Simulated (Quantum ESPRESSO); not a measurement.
## MnPd: energy over the lowest, ferro + against volume, fitted and tested on a withheld row

System: MnPd, 1 Mn and 1 Pd in the cell, space group P4/mmm. From the study “How volume moves the moments of MnPd”.

Method: PBE; plane waves with GBRV 1.5 PBE potentials (Quantum ESPRESSO 7.5). Settings shared by all rows: cutoff 544.23 eV, fermi-dirac occupations, smearing width 0.05 eV.

Results; the value marked ? is withheld:

```
volume (factor)  energy over the lowest, ferro + (meV an atom)
           0.92                                         133.90
           0.96                                              ?
              1                                          60.30
           1.04                                          60.13
           1.08                                          77.17
```

**Question.** Choose a law, fit it, and give the withheld energy over the lowest, ferro + (volume = 0.96 factor).

**Law.** Energy against volume follows the Birch–Murnaghan form, which is a polynomial in the Eulerian strain: second order (which fixes B′ at 4), a parabola in t = (V/1)^(−2/3) − 1. In symbols, E = c0 + c1 t + c2 t², with energy over the lowest, ferro + in meV an atom.

**Fit.** Least squares on 4 rows gives c0 = 60.5515, c1 = 419.749 and c2 = 15093.8.

```
volume (factor)          t  computed      fit  computed − fit
           0.92   0.057162    133.90  133.864           0.036
              1          0     60.30   60.551          -0.252
           1.04  -0.025808     60.13   59.772           0.358
           1.08  -0.050013     77.17   77.313          -0.143
```

The slope vanishes at t = -0.0139, so the minimum lies at V = 1 × (1 + t)^(−3/2) = 1.021. That is the minimum of this magnetic state alone.

Shape and fractional positions are held, so this modulus can lie above that of a cell free to relax.

**Prediction.** At volume = 0.96 factor, t = 0.027588, so the law predicts 83.620 meV an atom. The computed value is 82.80 meV an atom, 0.820 below the prediction. The row lies between fitted rows, so this is an interpolation.

Wall times in the study that this comes from, which may hold more runs than are used here (Quantum ESPRESSO's pw.x, SCF, MnPd, cutoff 544.2 eV), all on 2 MPI ranks of AMD EPYC 9R14 (Zen 4), shared host:

| level | atoms | k-mesh | runs | wall time |
| --- | --- | --- | --- | --- |
| PBE, spin-polarised | 2 | 10×10×10 | 5 | 23 to 26 s each |
| PBE, spin-polarised | 4 | 10×5×10 | 5 | 89 to 95 s each |
| PBE | 2 | 10×10×10 | 5 | 11 to 13 s each |

[Logs and program files are shortened in this print: banners, set-up blocks, solver, clock and traceback lines can be left out without a mark of their own.]

[Logs are printed without paths, hosts, clocks, repeated set-up lines and the standing remarks that a program may print on its own settings, such as how far it seeks lower states.]

[Hosts, paths, dates, database ids (printed as entryN), source tags and the programs' standing remarks are cut or masked in the printed files.]

[Where a cell is said to come from a database of computed structures, the database is the Materials Project.]
